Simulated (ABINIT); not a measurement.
Planning a run of ABINIT 10.8.3 on PbI2 (P-3m1). The input:

```
acell 3*1.0 Angstrom
rprim 
  4.554999999978 0.000000000005 0.000000000000
  -2.277499999993 3.944745714217 0.000000000000
  0.000000000000 0.000000000000 6.977000000000
ntypat 2
znucl 82 53
natom 3
typat 1 2 2
xred 
  0.000000000000 0.000000000000 0.000000000000
  0.333333333333 0.666666666667 0.265000000000
  0.666666666667 0.333333333333 0.735000000000
pp_dirpath "pseudos"
pseudos "Pb.upf, I.upf"
ecut 34
ngkpt 3 3 2
nshiftk 1
shiftk 0 0 0
kptopt 1
chksymbreak 0
istwfk *1
occopt 1
irdwfk 1
optdriver 3
nband 121
ecuteps 3.6
inclvkb 2
awtr 1
symchi 1
indata_prefix "in"
outdata_prefix "out"
tmpdata_prefix "tmp"
```

```sh
OMP_NUM_THREADS=1 mpirun -n 8 abinit run.abi > log
```

**Question.** Estimate wall time and host memory on 8 MPI ranks of Arm Neoverse V2, shared host.

It took 27 s; on shared hardware allow 13 s to 53 s. Peak host memory was 2.1 GiB.

[Paths, hosts, dates, memory and timing lines, banners, echoed tables and standing remarks are left out of the program output.]

[Logs are printed without paths, hosts, clocks, repeated set-up lines and the standing remarks that a program may print on its own settings, such as how far it seeks lower states.]

[Runs of the session that timed out or met a known fault of the program may be left out.]

[Hosts, paths, dates, database ids (printed as entryN), source tags and the programs' standing remarks are cut or masked in the printed files.]

[G0W0 gaps are taken among the corrected bands and points alone; a level outside them can change the order at an edge.]

[Where the unnamed code stands beside ABINIT at settings called matched, ABINIT's density can come from a denser mesh and the files from another edition; pairs whose starting gaps differed by over 0.03 eV were left out, so agreement reads better than it is.]
